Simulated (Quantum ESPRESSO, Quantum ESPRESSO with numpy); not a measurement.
# Carriers in LiHF2, part 2 of 2

Aim: where do the bands of LiHF2 have their extrema, how heavy are electrons and holes, and what Seebeck coefficient follows?

Quantum ESPRESSO 7.5; DFT LDA, scalar-relativistic, plane waves, GBRV ultrasoft pseudopotentials.

So far. Step 6 (Bands along a path): On this path the gap is indirect, 8.20 eV, with the valence top at T and the conduction bottom at Γ. The least direct gap is 8.42 eV. Step 9 (Effective masses): The refined gap is 8.198 eV, 4 meV under the value on the ground-state mesh, which misses an extremum.

**10. Transport from the interpolated bands**

The bands are interpolated by star functions and summed on a fine mesh. With rigid bands and one relaxation time τ, the Seebeck coefficient is free of τ and the conductivities scale with it.

This step: DFT LDA, scalar-relativistic, plane waves, GBRV ultrasoft pseudopotentials (Quantum ESPRESSO with numpy post-processing).

This step gave:

| Quantity | Value |
| --- | --- |
| hole density-of-states mass at 300 K | 12.8 m_e, all valleys |
| electron density-of-states mass at 300 K | 0.762 m_e, all valleys; rough where light |
| gap used | 8.198 eV |

Rigid bands, constant relaxation time; rows that the mesh does not resolve are left out; y agrees with x. Transport, by row, the first 40 of 48 rows:

```tsv
T (K)	doping (cm^-3, + holes)	mu - E_VBM (eV)	S x (uV/K)	S z (uV/K)	sigma/tau x (1/(Ω m s))	sigma/tau z (1/(Ω m s))	kappa_e/tau x (W/(m K s))	kappa_e/tau z (W/(m K s))	S² sigma/tau x (W/(m K² s))	S² sigma/tau z (W/(m K² s))	R_H, B along z (cm³/C)	Lorenz number (1e-8 V²/K²)	conductivity mass (m_e)	minority/majority carriers	mean S with tau ~ 1/DOS (uV/K)
300	-1.00e21	8.635	-26.2	-21.9	3.37e19	2.64e19	2.44e14	1.90e14	2.31e10	1.26e10	-0.00622	2.4	0.9	9.90e-146	-13.1
300	-3.00e20	8.403	-52.6	-49.3	1.06e19	9.30e18	7.46e13	6.48e13	2.93e10	2.26e10	-0.0208	2.34	0.832	2.60e-141	-30.7
300	-1.00e20	8.294	-98.6	-96.2	3.67e18	3.36e18	2.38e13	2.14e13	3.57e10	3.11e10	-0.0624	2.15	0.79	5.30e-139	-66.7
300	-3.00e19	8.229	-177.2	-175.1	1.12e18	1.04e18	6.64e12	6.05e12	3.52e10	3.19e10	-0.208	1.96	0.772	2.20e-137	-137.2
300	-1.00e19	8.191	-263.5	-261.4	3.75e17	3.49e17	2.13e12	1.95e12	2.60e10	2.39e10	-0.625	1.88	0.769	2.90e-136	-219.1
300	-3.00e18	8.155	-364.1	-362.1	1.12e17	1.05e17	6.28e11	5.75e11	1.49e10	1.38e10	-2.09	1.85	0.768	3.80e-135	-317.5
300	-1.00e18	8.126	-457.9	-455.9	3.75e16	3.50e16	2.08e11	1.91e11	7.86e9	7.28e9	-6.26	1.84	0.768	3.50e-134	-410.6
300	-1.00e17	8.066	-655.9	-653.9	3.75e15	3.50e15	2.08e10	1.90e10	1.61e9	1.50e9	-62.6	1.84	0.768	3.60e-132	-608.3
300	1.00e17	0.2418	992.2	1002	8.44e14	5.64e14	4.30e9	3.12e9	8.31e8	5.66e8	51.8	1.73	3.75	3.60e-132	961.5
300	1.00e18	0.1822	793.8	803.4	8.44e15	5.64e15	4.30e10	3.12e10	5.32e9	3.64e9	5.18	1.73	3.75	3.60e-134	763.1
300	3.00e18	0.1538	699.2	708.7	2.53e16	1.69e16	1.29e11	9.37e10	1.24e10	8.50e9	1.73	1.73	3.75	4.00e-135	668.4
300	1.00e19	0.1226	595.5	605	8.44e16	5.64e16	4.30e11	3.12e11	2.99e10	2.06e10	0.518	1.74	3.75	3.60e-136	564.7
300	3.00e19	0.094	500.9	510.5	2.53e17	1.69e17	1.29e12	9.38e11	6.35e10	4.41e10	0.173	1.74	3.76	4.00e-137	470.2
300	1.00e20	0.0622	397.6	407.2	8.42e17	5.64e17	4.32e12	3.14e12	1.33e11	9.35e10	0.0516	1.75	3.76	3.50e-138	367.1
300	3.00e20	0.0319	304.4	313.9	2.51e18	1.69e18	1.31e13	9.55e12	2.33e11	1.67e11	0.0171	1.77	3.78	3.60e-139	274.1
300	1.00e21	-0.006	205.5	215.3	8.24e18	5.63e18	4.50e13	3.31e13	3.48e11	2.61e11	0.00499	1.86	3.82	2.50e-140	176.1
600	-1.00e21	8.63	-52.3	-43.1	3.36e19	2.60e19	4.76e14	3.54e14	9.19e10	4.84e10	-0.00623	2.34	0.907	9.40e-73	-26.9
600	-3.00e20	8.392	-100.2	-94	1.05e19	9.10e18	1.38e14	1.15e14	1.06e11	8.03e10	-0.0208	2.17	0.841	3.10e-70	-64.1
600	-1.00e20	8.272	-168.4	-163.1	3.60e18	3.23e18	4.38e13	3.75e13	1.02e11	8.59e10	-0.0624	2	0.81	9.50e-69	-124.6
600	-3.00e19	8.185	-260.9	-256.1	1.10e18	9.93e17	1.26e13	1.09e13	7.45e10	6.51e10	-0.208	1.9	0.797	1.70e-67	-213
600	-1.00e19	8.121	-352.2	-347.5	3.66e17	3.33e17	4.15e12	3.60e12	4.54e10	4.03e10	-0.625	1.86	0.793	1.80e-66	-302.8
600	-3.00e18	8.056	-454.7	-450.1	1.10e17	1.00e17	1.24e12	1.07e12	2.27e10	2.03e10	-2.08	1.85	0.792	2.10e-65	-404.7
600	-1.00e18	7.998	-549.1	-544.5	3.67e16	3.34e16	4.12e11	3.58e11	1.11e10	9.91e9	-6.25	1.85	0.792	1.90e-64	-498.8
600	-1.00e17	7.879	-747.3	-742.8	3.67e15	3.34e15	4.12e10	3.58e10	2.05e9	1.84e9	-62.5	1.84	0.792	1.90e-62	-697
600	1.00e17	0.5308	1074	1091	7.72e14	5.72e14	7.28e9	6.39e9	8.91e8	6.81e8	46.6	1.65	4	1.90e-62	1038
600	1.00e18	0.4118	875.5	892.6	7.72e15	5.72e15	7.28e10	6.39e10	5.92e9	4.56e9	4.66	1.65	4	1.90e-64	839.9
600	3.00e18	0.355	780.9	798	2.32e16	1.72e16	2.19e11	1.92e11	1.41e10	1.09e10	1.55	1.65	4	2.10e-65	745.3
600	1.00e19	0.2927	677.1	694.2	7.72e16	5.72e16	7.29e11	6.39e11	3.54e10	2.76e10	0.466	1.65	4	1.90e-66	641.5
600	3.00e19	0.2357	582.5	599.6	2.32e17	1.72e17	2.19e12	1.92e12	7.86e10	6.17e10	0.155	1.65	4	2.10e-67	546.9
600	1.00e20	0.173	479	496.1	7.71e17	5.72e17	7.29e12	6.40e12	1.77e11	1.41e11	0.0465	1.65	4	1.90e-68	443.4
600	3.00e20	0.1147	384.8	402	2.31e18	1.72e18	2.19e13	1.93e13	3.42e11	2.77e11	0.0154	1.66	4.01	2.00e-69	349.3
600	1.00e21	0.0474	282.9	300.2	7.62e18	5.73e18	7.34e13	6.50e13	6.10e11	5.16e11	0.00457	1.68	4.03	1.70e-70	247.8
900	-1.00e21	8.62	-77.2	-62.8	3.35e19	2.53e19	6.93e14	4.80e14	2.00e11	1.00e11	-0.00623	2.24	0.916	2.70e-48	-40.6
900	-3.00e20	8.372	-139.7	-129.7	1.04e19	8.80e18	1.98e14	1.54e14	2.03e11	1.48e11	-0.0208	2.06	0.855	2.20e-46	-94.7
900	-1.00e20	8.235	-217.5	-208.9	3.54e18	3.09e18	6.36e13	5.08e13	1.68e11	1.35e11	-0.0624	1.94	0.83	3.90e-45	-167.4
900	-3.00e19	8.121	-314.6	-306.4	1.07e18	9.46e17	1.87e13	1.50e13	1.06e11	8.88e10	-0.208	1.88	0.821	5.70e-44	-262.1
900	-1.00e19	8.03	-407.2	-399.3	3.58e17	3.17e17	6.18e12	4.99e12	5.94e10	5.05e10	-0.625	1.86	0.818	5.50e-43	-353.9
900	-3.00e18	7.935	-510.3	-502.4	1.08e17	9.53e16	1.85e12	1.50e12	2.80e10	2.41e10	-2.08	1.86	0.817	6.30e-42	-456.7
900	-1.00e18	7.849	-604.8	-596.9	3.59e16	3.18e16	6.16e11	4.98e11	1.31e10	1.13e10	-6.25	1.86	0.816	5.70e-41	-551.1
900	-1.00e17	7.67	-803.1	-795.2	3.59e15	3.18e15	6.16e10	4.98e10	2.31e9	2.01e9	-62.5	1.86	0.816	5.70e-39	-749.4
```

Mean of the diagonal. The Seebeck coefficient by p-type doping:

```tsv
p-type doping (cm^-3)	300 K (μV/K)	600 K (μV/K)	900 K (μV/K)
1.0e17	995	1080	1126
1.0e18	797	881	928
3.0e18	702	787	833
1.0e19	599	683	729
3.0e19	504	588	635
1.0e20	401	485	531
3.0e20	308	390	436
1.0e21	209	289	334
```

The density of states has structure finer than the step of the table below, so its rows give means over 0.25 eV, whole bins alone (the curve runs from -1.5 to 9.66 eV). Peaks (eV: height): -0.500: 8.39.

Density of states against energy, zero at the valence-band maximum; means over each step:

```tsv
energy (eV)	density of states (states/eV/cell)
-1.25	3.99
-1.00	4.73
-0.75	5.13
-0.50	6.68
-0.25	4.03
0.00	0.960
0.25	0
0.50	0
0.75	0
1.00	0
1.25	0
1.50	0
1.75	0
2.00	0
2.25	0
2.50	0
2.75	0
3.00	0
3.25	0
3.50	0
3.75	0
4.00	0
4.25	0
4.50	0
4.75	0
5.00	0
5.25	0
5.50	0
5.75	0
6.00	0
6.25	0
6.50	0
6.75	0
7.00	0
7.25	0
7.50	0
7.75	0
8.00	0
8.25	0.0295
8.50	0.0901
8.75	0.139
9.00	0.210
9.25	0.268
9.50	0.289
```

Settings: bands on 12×12×12 points, 1086 star functions (5 a point), sums on 81×81×81; no shift of the gap.

The thermal density-of-states mass of electrons, 0.76 mₑ, agrees with 0.76 mₑ from the curvature and the valley count.

**11. Summary of results**

| Property | Result |
| --- | --- |
| gap | 8.198 eV, indirect |
| valence-band maximum | k = (0.38, 0.44, 0.44) |
| conduction-band minimum | Γ |
| electron masses (mₑ) | 0.749, 0.749, 0.795 |
| hole masses (mₑ) | 1.86, 3.73, 32.8 |
| hole valleys | 6 |
| Seebeck coefficient at 300 K, n-type 1e19 cm⁻³ (x, y, z) | -264, -264, -261 µV/K |
| Seebeck coefficient at 300 K, p-type 1e19 cm⁻³ (x, y, z) | 596, 596, 605 µV/K |

What this shows: LiHF2 has an indirect gap of 8.20 eV at this level, from k = (0.38, 0.44, 0.44) to Γ, with conductivity masses of 0.76 mₑ (from the curvature) for electrons and 3.6 mₑ for holes. The conduction valley is nearly isotropic. At 1e20 cm⁻³ and 300 K the power factor over τ is larger for holes, by a factor of 3.5; equal relaxation times are assumed, which favours heavy bands. Between 1e17 and 1e18 cm⁻³ the Seebeck coefficient of holes falls by 198 µV/K, the (k/e) ln 10 = 198 µV/K a decade of a non-degenerate gas. Holes in wide-gap halides tend to trap themselves and hop, and such crystals are hard to dope, so the p-type rows are formal. Semilocal functionals usually give gaps that are too small, and light masses that are too light along with them. A valley off the symmetry points is so flat that its masses mean little at room temperature.

Measured cost of this study's runs, whether or not they are used above (Quantum ESPRESSO's pw.x, LDA, LiHF2, 4 atoms, cutoff 45 Ry), all on 4 MPI ranks of Intel Xeon 6975P-C (Granite Rapids), shared host:

| run | k-mesh | dense mesh | runs | wall time |
| --- | --- | --- | --- | --- |
| SCF | 9×9×9 | – | 2 | 5.2 to 6.4 s each |
| cell relaxation | 9×9×9 | – | 1 | 35 s |
| states at fixed density | 12×12×12 | 12×12×12 | 1 | 9.3 s |
| bands at fixed density | – | – | 4 | 2.2 to 9.1 s each |

Each time is that of one step. Some steps read the files of earlier runs, which need not all be listed here.

[Launcher and loader lines and one remark on files are left out of these logs.]

[Logs are printed without paths, hosts, clocks, repeated set-up lines and the standing remarks that a program may print on its own settings, such as how far it seeks lower states.]

[Hosts, paths, dates, database ids (printed as entryN), source tags and the programs' standing remarks are cut or masked in the printed files.]
